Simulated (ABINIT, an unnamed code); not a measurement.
Planning a run of ABINIT 10.8.3.22 (patched build) on GaN (F-43m). The input:

```
acell 3*1.0 Angstrom
rprim 
  0.000000000000 2.253500607500 2.253500607500
  2.253500607500 0.000000000000 2.253500607500
  2.253500607500 2.253500607500 0.000000000000
ntypat 2
znucl 31 7
natom 2
typat 1 2
xred 
  0.000000000000 0.000000000000 0.000000000000
  0.750000000000 0.750000000000 0.750000000000
pp_dirpath "pseudos"
pseudos "Ga.upf, N.upf"
ecut 36
ngkpt 4 4 4
nshiftk 1
shiftk 0 0 0
kptopt 1
chksymbreak 0
iscf -2
irdden 1
istwfk *1
nband 33
nbdbuf 4
tolwfr 1e-09
nstep 60
prtvol 0
indata_prefix "in"
outdata_prefix "out"
tmpdata_prefix "tmp"
```

```sh
abinit run.abi > log
```

Q: How long will it take on 1 MPI rank of Arm Neoverse N1, shared host, and how much memory?

It took 18 s; on shared hardware allow 8.8 s to 35 s. Peak host memory was 0.06 GiB.

[Paths, hosts, dates, memory and timing lines, banners, echoed tables and standing remarks are left out of the program output.]

[Logs are printed without paths, hosts, clocks, repeated set-up lines and the standing remarks that a program may print on its own settings, such as how far it seeks lower states.]

[Runs of the session that timed out or met a known fault of the program may be left out.]

[Hosts, paths, dates, database ids (printed as entryN), source tags and the programs' standing remarks are cut or masked in the printed files.]

[G0W0 gaps are taken among the corrected bands and points alone; a level outside them can change the order at an edge.]

[Where the unnamed code stands beside ABINIT at settings called matched, ABINIT's density can come from a denser mesh and the files from another edition; pairs whose starting gaps differed by over 0.03 eV were left out, so agreement reads better than it is.]
